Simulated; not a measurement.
## Charge state −2 of O_i (8-fold void) in SiO2 (P3_221)

Wanted: the geometry of O_i (8-fold void) at charge −2 in SiO2 (P3_221), and the states that it brings. We take a cell of 72 host atoms with 1 O put in.

Method: plane-wave PAW DFT, PBEsol; relaxation and single points of a defect supercell at fixed charge in a uniform background.

### Step 1. The structure

The cell holds 73 atoms: 24 Si and 49 O. Cell: a = 9.896 Å, b = 9.896 Å, c = 10.882 Å, α = 90.0°, β = 90.0°, γ = 120.0°. It derives from SiO2 (space group P3_221). Nearest the centre at fractional (1.000, 0.174, 0.417): O73 at 0.00 Å, O53 at 2.28 Å, O4 at 2.28 Å, O59 at 2.28 Å, O7 at 2.28 Å, O15 at 2.39 Å, O45 at 2.39 Å, Si11 at 2.48 Å. The cell carries charge −2.

Coordinates:

```xyz
73
Lattice="9.8960 0.0000 0.0000 -4.9480 8.5702 0.0000 0.0000 0.0000 10.8825" Properties=species:S:1:pos:R:3 pbc="T T T"
Si   -1.1637    2.0156    1.8137
Si    1.3103    2.2695    0.0000
Si    2.3274    0.0000    3.6275
O    -1.0931    3.1412    2.9807
O     0.7930    3.6611    4.7945
O     0.3002    1.7678    1.1670
O     1.3809    1.1438    4.2742
O     2.7742    2.5173    0.6467
O     3.2670    0.6239    2.4605
Si   -1.1637    2.0156    7.2550
Si    1.3103    2.2695    5.4412
Si    2.3274    0.0000    9.0687
O    -1.0931    3.1412    8.4220
O     0.7930    3.6611   10.2357
O     0.3002    1.7678    6.6082
O     1.3809    1.1438    9.7155
O     2.7742    2.5173    6.0880
O     3.2670    0.6239    7.9017
Si   -3.6377    6.3007    1.8137
Si   -1.1637    6.5546    0.0000
Si   -0.1466    4.2851    3.6275
O    -3.5671    7.4263    2.9807
O    -1.6810    7.9462    4.7945
O    -2.1738    6.0529    1.1670
O    -1.0931    5.4289    4.2742
O     0.3002    6.8024    0.6467
O     0.7930    4.9090    2.4605
Si   -3.6377    6.3007    7.2550
Si   -1.1637    6.5546    5.4412
Si   -0.1466    4.2851    9.0687
O    -3.5671    7.4263    8.4220
O    -1.6810    7.9462   10.2357
O    -2.1738    6.0529    6.6082
O    -1.0931    5.4289    9.7155
O     0.3002    6.8024    6.0880
O     0.7930    4.9090    7.9017
Si    3.7843    2.0156    1.8137
Si    6.2583    2.2695    0.0000
Si    7.2754    0.0000    3.6275
O     3.8549    3.1412    2.9807
O     5.7410    3.6611    4.7945
O     5.2481    1.7678    1.1670
O     6.3288    1.1438    4.2742
O     7.7221    2.5173    0.6467
O     8.2149    0.6239    2.4605
Si    3.7843    2.0156    7.2550
Si    6.2583    2.2695    5.4412
Si    7.2754    0.0000    9.0687
O     3.8549    3.1412    8.4220
O     5.7410    3.6611   10.2357
O     5.2481    1.7678    6.6082
O     6.3288    1.1438    9.7155
O     7.7221    2.5173    6.0880
O     8.2149    0.6239    7.9017
Si    1.3103    6.3007    1.8137
Si    3.7843    6.5546    0.0000
Si    4.8014    4.2851    3.6275
O     1.3809    7.4263    2.9807
O     3.2670    7.9462    4.7945
O     2.7742    6.0529    1.1670
O     3.8549    5.4289    4.2742
O     5.2481    6.8024    0.6467
O     5.7410    4.9090    2.4605
Si    1.3103    6.3007    7.2550
Si    3.7843    6.5546    5.4412
Si    4.8014    4.2851    9.0687
O     1.3809    7.4263    8.4220
O     3.2670    7.9462   10.2357
O     2.7742    6.0529    6.6082
O     3.8549    5.4289    9.7155
O     5.2481    6.8024    6.0880
O     5.7410    4.9090    7.9017
O     9.0362    1.4891    4.5344
```

The host's dielectric constants go in as inputs: (2.49, 2.49, 2.52) for the electrons alone, (4.62, 4.62, 4.85) with the ions, from a response run on this crystal (DFPT, PBEsol) at that run's own cell.

The cell's shortest repeat is 9.9 Å.

The total moment is held at 2 μB.

### Step 2. Geometry, PBEsol

Each atom starts 0.05 Å or so off its site in a random direction: a symmetric start keeps its symmetry, and would miss off-centre moves and Jahn–Teller distortions. Forces are taken at one point at (¼, ¼, ¼). The cell holds 2 electrons more than the neutral one, with a uniform background that keeps it neutral on the whole. The moment is locked at 2 μB to get this spin state; other moments, where tried, are runs of their own.

Input file qm2_M2.relax/input.yaml:

```yaml
crystal:
  lattice:
    - [4.94798667, 0.0, 0.0]
    - [-2.47399333, 4.28508215, 0.0]
    - [0.0, 0.0, 5.44123921]
  atoms:
    - { symbol: Si, position: [0.0, 0.47037431, 0.33333333] }
    - { symbol: Si, position: [0.52962569, 0.52962569, 0.0] }
    - { symbol: Si, position: [0.47037431, 0.0, 0.66666667] }
    - { symbol: O, position: [0.1456078, 0.73306497, 0.54780649] }
    - { symbol: O, position: [0.58745717, 0.8543922, 0.88113982] }
    - { symbol: O, position: [0.26693503, 0.41254283, 0.21447315] }
    - { symbol: O, position: [0.41254283, 0.26693503, 0.78552685] }
    - { symbol: O, position: [0.8543922, 0.58745717, 0.11886018] }
    - { symbol: O, position: [0.73306497, 0.1456078, 0.45219351] }
  supercell: [2, 2, 2]
  defects:
    - { interstitial: { symbol: O, position: [1.0, 0.173757, 0.416667] } }
total_charge: -2
basis:
  ecutwfc: 420
  xc_grid: 2
hamiltonian:
  xc: pbesol
kpoints:
  mp_grid: { grid: [1, 1, 1], shift: [0.25, 0.25, 0.25] }
magnetization:
  spin_polarized: true
  initial_magnetization: 2
  spin_locking: { lock_magnetization: hard }
scf:
  occupations: { method: fixed }
  max_iter: 80
output:
  forces: true
  charged_corrections: { epsilon: [2.49, 2.49, 2.52], static_epsilon: [4.62, 4.62, 4.85] }
relax:
  f_tol: 0.02
  max_steps: 80
  random_displacement: { amplitude: 0.05, seed: 793 }
checkpoint:
  write: "../qm2_M2.relax.run"
  compress: false
  write_wavefunctions: true
  write_every: 100000
```

Started as:

```
> dft run input.yaml --threads 8 --pin off --max-ram 22609MiB --backend cpu --events-out ev --progress --plain --runs-dir out
```

Numbers of over 12 decimals in the logs are rounded to 6 here.

The log of the run:

```text
[... repeated set-up lines and file paths are left out, and long positions are rounded to six places ...]
Engine: dft, aarch64-unknown-linux-gnu
Pseudopotentials: kind: paw
Pseudopotential: Si, paw, valence charge 4, recommended cutoff 420 eV (normal), Si.paw
Pseudopotential: O, paw, valence charge 6, recommended cutoff 420 eV (normal), O.paw
Functional definition: PBEsol
  exchange = pbesol_x
  correlation = pbesol_c
Crystal: 73 atoms, lattice volume = 922.944 Å³
Basis set: ecut = 420 eV, 18049 PW (Γ), exchange–correlation on 144×144×150 points (8 copies of the dense FFT grid, shifted against one another)
Bands: 270, of which v1, the nominal top of the filled ones, is band 196 counted from 1 (195 counted from 0)
Symmetry: 1 space group operations
k-points: 1
Non-local potential: Si, projectors of the file, l = 0: 2, l = 1: 2, l = 2: 2
Non-local potential: O, projectors of the file, l = 0: 2, l = 1: 2, l = 2: 1
PAW form: soft (Blöchl's): semilocal exchange-correlation on the pseudo side does not see the compensation charge
PAW frozen core: Si, regenerated for the run's functional, and the local potential with it (the file was generated under x = pbe(κ = 0.804, μ = 0.219515), c = pbe(β = 0.066725))
PAW frozen core: O, regenerated for the run's functional, and the local potential with it (the file was generated under x = pbe(κ = 0.804, μ = 0.219515), c = pbe(β = 0.066725))
PAW one-centre angular grid: Si, 110 points (default); XC on 64 Gauss nodes
PAW one-centre angular grid: O, 110 points (default); XC on 64 Gauss nodes
Initial density: superposition of atomic densities (chi_scale 0.1, normalization cell, long waves kept (reshape's long-wave potential 0.19 eV rms))
Starting moments: Σ|m| = 2 μB on 73 of 73 sites
Initial wavefunctions: pseudopotential atomic-orbital guess
Functional: x = pbesol(κ = 0.804, μ = 0.123457), c = pbesol(β = 0.046)
SCF iter   1: F=—  HF=-42485.498910 eV  |F-HF|=—  |Δ(HF+E_count)|=         —  Δρ=5.86e-2 (↑5.59e-2 ↓5.86e-2)  dr2=1.06e2  dr2_m=1.11e0  M=2.000 μB ∫|m|=2.003 μB  β_m=0.30  ethr=3.10e-3  ⟨swp⟩=4.0  Hψ=1916  notcnv=0  defer=140
preconditioner: auto → Resta (q_TF=auto, 2.365 Å⁻¹)  ε∞=3.3  [insulator: Δε(μ)=0.106 eV  Ē_g=13.961 eV  n_scr=212 (ndim 8)  ℏωp=21.0 eV  f_vac=0.007  ε∞_Penn≈3.3]
spin=Collinear: Resta preconditioning applied to the charge; magnetization (m = ρ↑ − ρ↓) channel mixes plain (no charge-response kernel on spin).
SCF iter   2: F=—  HF=-42460.959619 eV  |F-HF|=—  |Δ(HF+E_count)|=    2.45e1  Δρ=3.02e-2 (↑2.80e-2 ↓3.02e-2)  dr2=2.55e1  dr2_m=5.61e-1  M=2.000 μB ∫|m|=2.009 μB  β_m=0.43  ethr=3.10e-3  ⟨swp⟩=2.5  Hψ=952  notcnv=0  defer=142
SCF iter   3: F=—  HF=-42455.370637 eV  |F-HF|=—  |Δ(HF+E_count)|=    5.59e0  Δρ=1.30e-2 (↑1.21e-2 ↓1.30e-2)  dr2=2.49e0  dr2_m=1.10e-1  M=2.000 μB ∫|m|=2.053 μB  β_m=0.68  ethr=3.10e-3  ⟨swp⟩=2.5  Hψ=830  notcnv=0  defer=141
SCF iter   4: F=—  HF=-42455.343859 eV  |F-HF|=—  |Δ(HF+E_count)|=   2.68e-2  Δρ=1.89e-3 (↑1.89e-3 ↓1.37e-3)  dr2=9.47e-2  dr2_m=1.33e-3  M=2.000 μB ∫|m|=2.080 μB  β_m=0.65  ethr=6.36e-4  ⟨swp⟩=2.0  Hψ=783  notcnv=0  defer=142
SCF iter   5: F=—  HF=-42455.356929 eV  |F-HF|=—  |Δ(HF+E_count)|=   1.31e-2  Δρ=8.32e-4 (↑6.43e-4 ↓8.32e-4)  dr2=1.83e-2  dr2_m=2.46e-4  M=2.000 μB ∫|m|=2.081 μB  β_m=0.73  ethr=2.42e-5  ⟨swp⟩=3.5  Hψ=785  notcnv=0  defer=144
SCF iter   6: F=—  HF=-42455.371081 eV  |F-HF|=—  |Δ(HF+E_count)|=   1.42e-2  Δρ=2.85e-4 (↑2.85e-4 ↓2.65e-4)  dr2=2.62e-3  dr2_m=2.37e-5  M=2.000 μB ∫|m|=2.082 μB  β_m=0.87  ethr=4.68e-6  ⟨swp⟩=3.0  Hψ=784  notcnv=0  defer=144
SCF iter   7: F=—  HF=-42455.373599 eV  |F-HF|=—  |Δ(HF+E_count)|=   2.52e-3  Δρ=1.50e-4 (↑1.46e-4 ↓1.50e-4)  dr2=5.88e-4  dr2_m=4.82e-6  M=2.000 μB ∫|m|=2.082 μB  β_m=0.74  ethr=6.68e-7  ⟨swp⟩=2.5  Hψ=719  notcnv=0  defer=144
SCF iter   8: F=—  HF=-42455.373667 eV  |F-HF|=—  |Δ(HF+E_count)|=   6.80e-5  Δρ=4.45e-5 (↑2.99e-5 ↓4.45e-5)  dr2=3.14e-5  dr2_m=3.58e-6  M=2.000 μB ∫|m|=2.082 μB  β_m=0.86  ethr=1.50e-7  ⟨swp⟩=2.0  Hψ=740  notcnv=0  defer=144
SCF iter   9: F=—  HF=-42455.373734 eV  |F-HF|=—  |Δ(HF+E_count)|=   6.64e-5  Δρ=2.83e-5 (↑1.07e-5 ↓2.83e-5)  dr2=4.95e-6  dr2_m=1.84e-6  M=2.000 μB ∫|m|=2.082 μB  β_m=0.93  ethr=2.55e-9  ⟨swp⟩=4.5  Hψ=1440  notcnv=0
SCF iter  10: F=—  HF=-42455.373739 eV  |F-HF|=—  |Δ(HF+E_count)|=   5.16e-6  Δρ=2.22e-5 (↑1.19e-5 ↓2.22e-5)  dr2=4.42e-6  dr2_m=9.43e-7  M=2.000 μB ∫|m|=2.082 μB  β_m=0.93  ethr=1.26e-9  ⟨swp⟩=4.0  Hψ=1309  notcnv=0
SCF iter  11: F=—  HF=-42455.373739 eV  |F-HF|=—  |Δ(HF+E_count)|=   6.13e-8  Δρ=1.56e-5 (↑5.30e-6 ↓1.56e-5)  dr2=1.28e-6  dr2_m=5.49e-7  M=2.000 μB ∫|m|=2.082 μB  β_m=0.97  ethr=1.13e-9  ⟨swp⟩=3.5  Hψ=1247  notcnv=0
SCF iter  12: F=-42455.373740 eV  HF=-42455.373740 eV  |F-HF|=1.91e-7  |Δ(HF+E_count)|=   8.85e-7  Δρ=6.59e-6 (↑3.99e-6 ↓6.59e-6)  dr2=4.49e-7  dr2_m=7.43e-8  M=2.000 μB ∫|m|=2.082 μB  ethr=3.28e-10  ⟨swp⟩=4.0  Hψ=1240  notcnv=0
SCF 1 converged in 12 iterations: F = -42455.373740 eV  dr2 = 4.49e-7
  greatest PAW one-centre occupation: 0.884 electrons in one spin orbital (limit 2), on the O atom at site 72 (counted from 0), in its partial waves of l = 0
relax step   1: F+E_penalty+E_count = -42455.37373961 eV  Δ(F+E_penalty+E_count) = +0.000e0 eV  max|allowed force component| = 4.227e0 eV/Å  Δτ_max = 0.0000 Å  (12 SCF iters, dr2 threshold 1.00e-5 eV, accepted)
[... the SCF cycles and remarks between the steps are left out from here to the last step ...]
relax step   2: F+E_penalty+E_count = -42457.85178278 eV  Δ(F+E_penalty+E_count) = -2.478e0 eV  max|allowed force component| = 2.947e0 eV/Å  Δτ_max = 0.0816 Å  (8 SCF iters, dr2 threshold 1.00e-4 eV, accepted)
relax step   3: F+E_penalty+E_count = -42460.01888975 eV  Δ(F+E_penalty+E_count) = -2.167e0 eV  max|allowed force component| = 1.373e0 eV/Å  Δτ_max = 0.1947 Å  (9 SCF iters, dr2 threshold 1.00e-4 eV, accepted)
relax step   4: F+E_penalty+E_count = -42460.55504331 eV  Δ(F+E_penalty+E_count) = -5.362e-1 eV  max|allowed force component| = 5.649e-1 eV/Å  Δτ_max = 0.2000 Å  (8 SCF iters, dr2 threshold 1.00e-4 eV, accepted)
relax step   5: F+E_penalty+E_count = -42460.63377288 eV  Δ(F+E_penalty+E_count) = -7.873e-2 eV  max|allowed force component| = 6.054e-1 eV/Å  Δτ_max = 0.0807 Å  (8 SCF iters, dr2 threshold 5.40e-5 eV, accepted)
relax step   6: F+E_penalty+E_count = -42460.73828845 eV  Δ(F+E_penalty+E_count) = -1.045e-1 eV  max|allowed force component| = 4.692e-1 eV/Å  Δτ_max = 0.2000 Å  (8 SCF iters, dr2 threshold 6.20e-5 eV, accepted)
[...]
relax step  18: F+E_penalty+E_count = -42461.33781580 eV  Δ(F+E_penalty+E_count) = -7.834e-2 eV  max|allowed force component| = 4.944e-1 eV/Å  Δτ_max = 0.1955 Å  (7 SCF iters, dr2 threshold 6.19e-5 eV, accepted)
relax step  19: F+E_penalty+E_count = -42461.39753416 eV  Δ(F+E_penalty+E_count) = -5.972e-2 eV  max|allowed force component| = 5.892e-1 eV/Å  Δτ_max = 0.1298 Å  (7 SCF iters, dr2 threshold 1.00e-4 eV, accepted)
relax step  20: F+E_penalty+E_count = -42461.42756885 eV  Δ(F+E_penalty+E_count) = -3.003e-2 eV  max|allowed force component| = 1.663e-1 eV/Å  Δτ_max = 0.0658 Å  (6 SCF iters, dr2 threshold 1.00e-4 eV, accepted)
relax step  21: F+E_penalty+E_count = -42461.43003487 eV  Δ(F+E_penalty+E_count) = -2.466e-3 eV  max|allowed force component| = 1.391e-1 eV/Å  Δτ_max = 0.0689 Å  (7 SCF iters, dr2 threshold 2.20e-6 eV, accepted)
relax step  22: F+E_penalty+E_count = -42461.43362328 eV  Δ(F+E_penalty+E_count) = -3.588e-3 eV  max|allowed force component| = 5.088e-2 eV/Å  Δτ_max = 0.0616 Å  (7 SCF iters, dr2 threshold 1.54e-6 eV, accepted)
relax step  23: F+E_penalty+E_count = -42461.43399345 eV  Δ(F+E_penalty+E_count) = -3.702e-4 eV  max|allowed force component| = 2.720e-2 eV/Å  Δτ_max = 0.0140 Å  (7 SCF iters, accepted)
SCF iter   1: F=—  HF=-42461.435170 eV  |F-HF|=—  |Δ(HF+E_count)|=         —  Δρ=2.75e-4 (↑1.56e-4 ↓2.75e-4)  dr2=3.34e-4  dr2_m=2.29e-4  M=2.000 μB ∫|m|=2.076 μB  β_m=0.30  ethr=8.48e-7  ⟨swp⟩=4.5  Hψ=1070  notcnv=0  defer=144
SCF iter   2: F=—  HF=-42461.435215 eV  |F-HF|=—  |Δ(HF+E_count)|=   4.58e-5  Δρ=1.95e-4 (↑1.15e-4 ↓1.95e-4)  dr2=1.75e-4  dr2_m=1.21e-4  M=2.000 μB ∫|m|=2.076 μB  β_m=0.65  ethr=8.51e-8  ⟨swp⟩=2.0  Hψ=705  notcnv=0  defer=138
SCF iter   3: F=—  HF=-42461.435284 eV  |F-HF|=—  |Δ(HF+E_count)|=   6.82e-5  Δρ=3.36e-5 (↑1.75e-5 ↓3.36e-5)  dr2=1.81e-5  dr2_m=1.17e-6  M=2.000 μB ∫|m|=2.076 μB  β_m=0.56  ethr=4.46e-8  ⟨swp⟩=2.0  Hψ=788  notcnv=0  defer=138
SCF iter   4: F=—  HF=-42461.434105 eV  |F-HF|=—  |Δ(HF+E_count)|=   1.18e-3  Δρ=9.61e-6 (↑9.33e-6 ↓9.61e-6)  dr2=1.47e-6  dr2_m=8.71e-8  M=2.000 μB ∫|m|=2.076 μB  β_m=0.68  ethr=4.61e-9  ⟨swp⟩=2.5  Hψ=750  notcnv=0  defer=138
SCF iter   5: F=—  HF=-42461.434105 eV  |F-HF|=—  |Δ(HF+E_count)|=   3.23e-8  Δρ=5.15e-6 (↑3.21e-6 ↓5.15e-6)  dr2=4.39e-7  dr2_m=3.96e-8  M=2.000 μB ∫|m|=2.076 μB  β_m=0.64  ethr=3.76e-10  ⟨swp⟩=2.0  Hψ=782  notcnv=0  defer=138
SCF iter   6: F=-42461.434105 eV  HF=-42461.434105 eV  |F-HF|=8.00e-10  |Δ(HF+E_count)|=   1.16e-8  Δρ=1.17e-6 (↑1.17e-6 ↓1.03e-6)  dr2=3.13e-8  dr2_m=8.62e-10  M=2.000 μB ∫|m|=2.076 μB  ethr=2.55e-11  ⟨swp⟩=3.0  Hψ=1696  notcnv=0
SCF 24 converged in 6 iterations: F = -42461.434105 eV  dr2 = 3.13e-8
relax step  24: F+E_penalty+E_count = -42461.43410459 eV  Δ(F+E_penalty+E_count) = -1.111e-4 eV  max|allowed force component| = 4.345e-3 eV/Å  Δτ_max = 0.0069 Å  (6 SCF iters, accepted)
NSCF: frozen V_eff on 1 k-points
the band table was solved once a step of the walk had ended and its energy, with any forces and stress, was formed, with the checks that follow a solve (2904 applications of the Hamiltonian). They found nothing against the state; [...]
SCF converged after 6 iterations
Stability checked in part: among states of this total moment the steps that led to this state did not find it unstable. No probe was made; neither looks for a lower state of another moment (fixed_total_moment; see scf.lower_state_search)
Magnetization: 2.0000 μB (197.0000 up, 195.0000 down)
Absolute magnetization: 2.0773 μB (∫|ρ↑−ρ↓|, with the PAW one-centre terms)
Spin contamination: 0.0032 ħ² per cell (⟨S²⟩ above its minimum at these occupations)
Per-site moments (μB) at R_I (Å): [(0.00204313, 0.668096), (0.00200451, 0.667279), (0.00138856, 0.658165), [... 70 left out ...]
Free energy (F): -42461.434105 eV
Harris-Foulkes:  -42461.434105 eV  (|F-HF|=8.00e-10)
Internal energy: -42461.434105 eV  (E = F + TS)
E sigma→0 (E₀):  -42461.434105 eV
Fermi energy:    6.808045 (↑ 8.812540, ↓ 3.012017) eV
--- Per-component energies (eV) ---
  E_band       = -1685.022419
  E_kinetic    = 9819.303877
  E_local      = -23933.984914  (includes V_loc(G=0)·N_el)
  E_nonlocal   = 2954.356645
  E_hartree    = 8555.067390
  E_xc         = -4927.536528
  E_vxc        = -5764.659207  (∫ρ·V_xc dr)
  E_paw        = -19491.934370  (= ΣΔE_a)
  E_vpaw       = -1870.300012  (= ΣTr[D̂ρ^β])
  E_aug_tail   = 0.126365  (compensation charges beyond the density's cutoff)
  E_ewald      = -15439.319134
  E_core_change = 2.486563  (= ΣΔE_core)
  E_smearing   = -0.000000  (= −TS)
  E_closure    = -0.000000  (closes the sum)
  E_deformation_potential = -23.604630  (in the stress; not in F)
  Σ components = -42461.434105   (vs F -42461.434105, Δ=0.00e0)
--- Forces (eV/Å), atoms counted from 1 ---
  atom   1  Si    -0.00008432    -0.00015315    -0.00066285
  atom   2  Si    -0.00065154     0.00120202    -0.00063214
  [... 1 atom left out ...]
  atom   4  O      0.00061660     0.00053178     0.00090330
  atom   5  O      0.00005164    -0.00130950     0.00060521
  [... 1 atom left out ...]
  atom   7  O     -0.00026669     0.00091651    -0.00032299
  [... 3 atoms left out ...]
  atom  11  Si     0.00434433     0.00030850    -0.00300726
  [... 3 atoms left out ...]
  atom  15  O      0.00128836     0.00101237     0.00066774
  [... 23 atoms left out ...]
  atom  39  Si    -0.00059682    -0.00008810    -0.00014704
  [... 5 atoms left out ...]
  atom  45  O     -0.00008887    -0.00001397    -0.00055026
  [... 7 atoms left out ...]
  atom  53  O     -0.00274521     0.00026203    -0.00079095
  [... 5 atoms left out ...]
  atom  59  O      0.00015587    -0.00015408    -0.00071627
  [... 13 atoms left out ...]
  atom  73  O     -0.00040620     0.00090547    -0.00041171
  max |Σ_I F_I| component: 8.72e-5 eV/Å
--- Charged-cell corrections in eV (Makov–Payne, q = -2.000 e, ε = [4.620, 4.620, 4.850]) ---
  F (periodic)     = -42461.434105  (uncorrected; the corrections below are reported, never added to it)
  E_corr1          = +1.789427  (monopole, q²α_M/2ε̄L, of the cell on which ε is isotropic)
  F Makov-Payne    = -42459.644678  (F + E_corr1; no measured alignment; for a localised charge, not one spread in a band: unchecked)
  no potential alignment in this run, which stands beside a crystal: run the host's input off dft write-host-input, and read the two finished runs by dft place-levels (neither reads a slab, a wire or a sheet, whose cell leaves a vacuum)
--- Band table (eV) ---
  k-point 0 ↑: bands = ["-16.7728", "-16.6340", "-16.6134", "-16.5594", [... 262 left out ...] "14.1099", "14.1410", "14.1946", "14.2722"]
  k-point 0 ↓: bands = ["-16.7458", "-16.6058", "-16.5713", "-16.5251", [... 262 left out ...] "14.1619", "14.1966", "14.2461", "14.3255"]
--- Relaxed structure (24 steps of the walk, 23 accepted, 0 SCFs on fresh bases) ---
  F+E_penalty+E_count = -42461.43410459 eV   max|allowed force component| = 4.345e-3 eV/Å
  atoms:
    - { symbol: Si, position: [-0.002198, 0.236218, 0.165555] }
    - { symbol: Si, position: [0.260408, 0.263425, -0.003624] }
    [... 1 atom left out ...]
    - { symbol: O, position: [0.072506, 0.368404, 0.271631] }
    - { symbol: O, position: [0.290450, 0.424465, 0.440599] }
    [... 1 atom left out ...]
    - { symbol: O, position: [0.229428, 0.154221, 0.371139] }
    [... 3 atoms left out ...]
    - { symbol: Si, position: [0.251725, 0.255571, 0.501777] }
    [... 3 atoms left out ...]
    - { symbol: O, position: [0.215672, 0.300375, 0.655730] }
    [... 23 atoms left out ...]
    - { symbol: Si, position: [0.732145, -0.002230, 0.332062] }
    [... 5 atoms left out ...]
    - { symbol: O, position: [0.865225, 0.073498, 0.225819] }
    [... 7 atoms left out ...]
    - { symbol: O, position: [0.936146, 0.302443, 0.561797] }
    [... 5 atoms left out ...]
    - { symbol: O, position: [0.781603, 0.912401, 0.434849] }
    [... 13 atoms left out ...]
    - { symbol: O, position: [0.062798, 0.131798, 0.544033] }
```

Elapsed: 11 min, on 8 threads of Arm Neoverse V2, shared host; peak memory 2.8 GiB; 46 min of CPU time.

[end of part 1 of 2]

[Logs are printed without paths, hosts, clocks, repeated set-up lines and the standing remarks that a program may print on its own settings, such as how far it seeks lower states.]

[Hosts, paths, dates, database ids (printed as entryN), source tags and the programs' standing remarks are cut or masked in the printed files.]

[A defect's name tells the site on which it was built; relaxed atoms can leave that site.]

[For some hosts the program warned that the k-mesh of the response run may be too coarse for force constants and the static dielectric constant; such warnings are not shown here.]
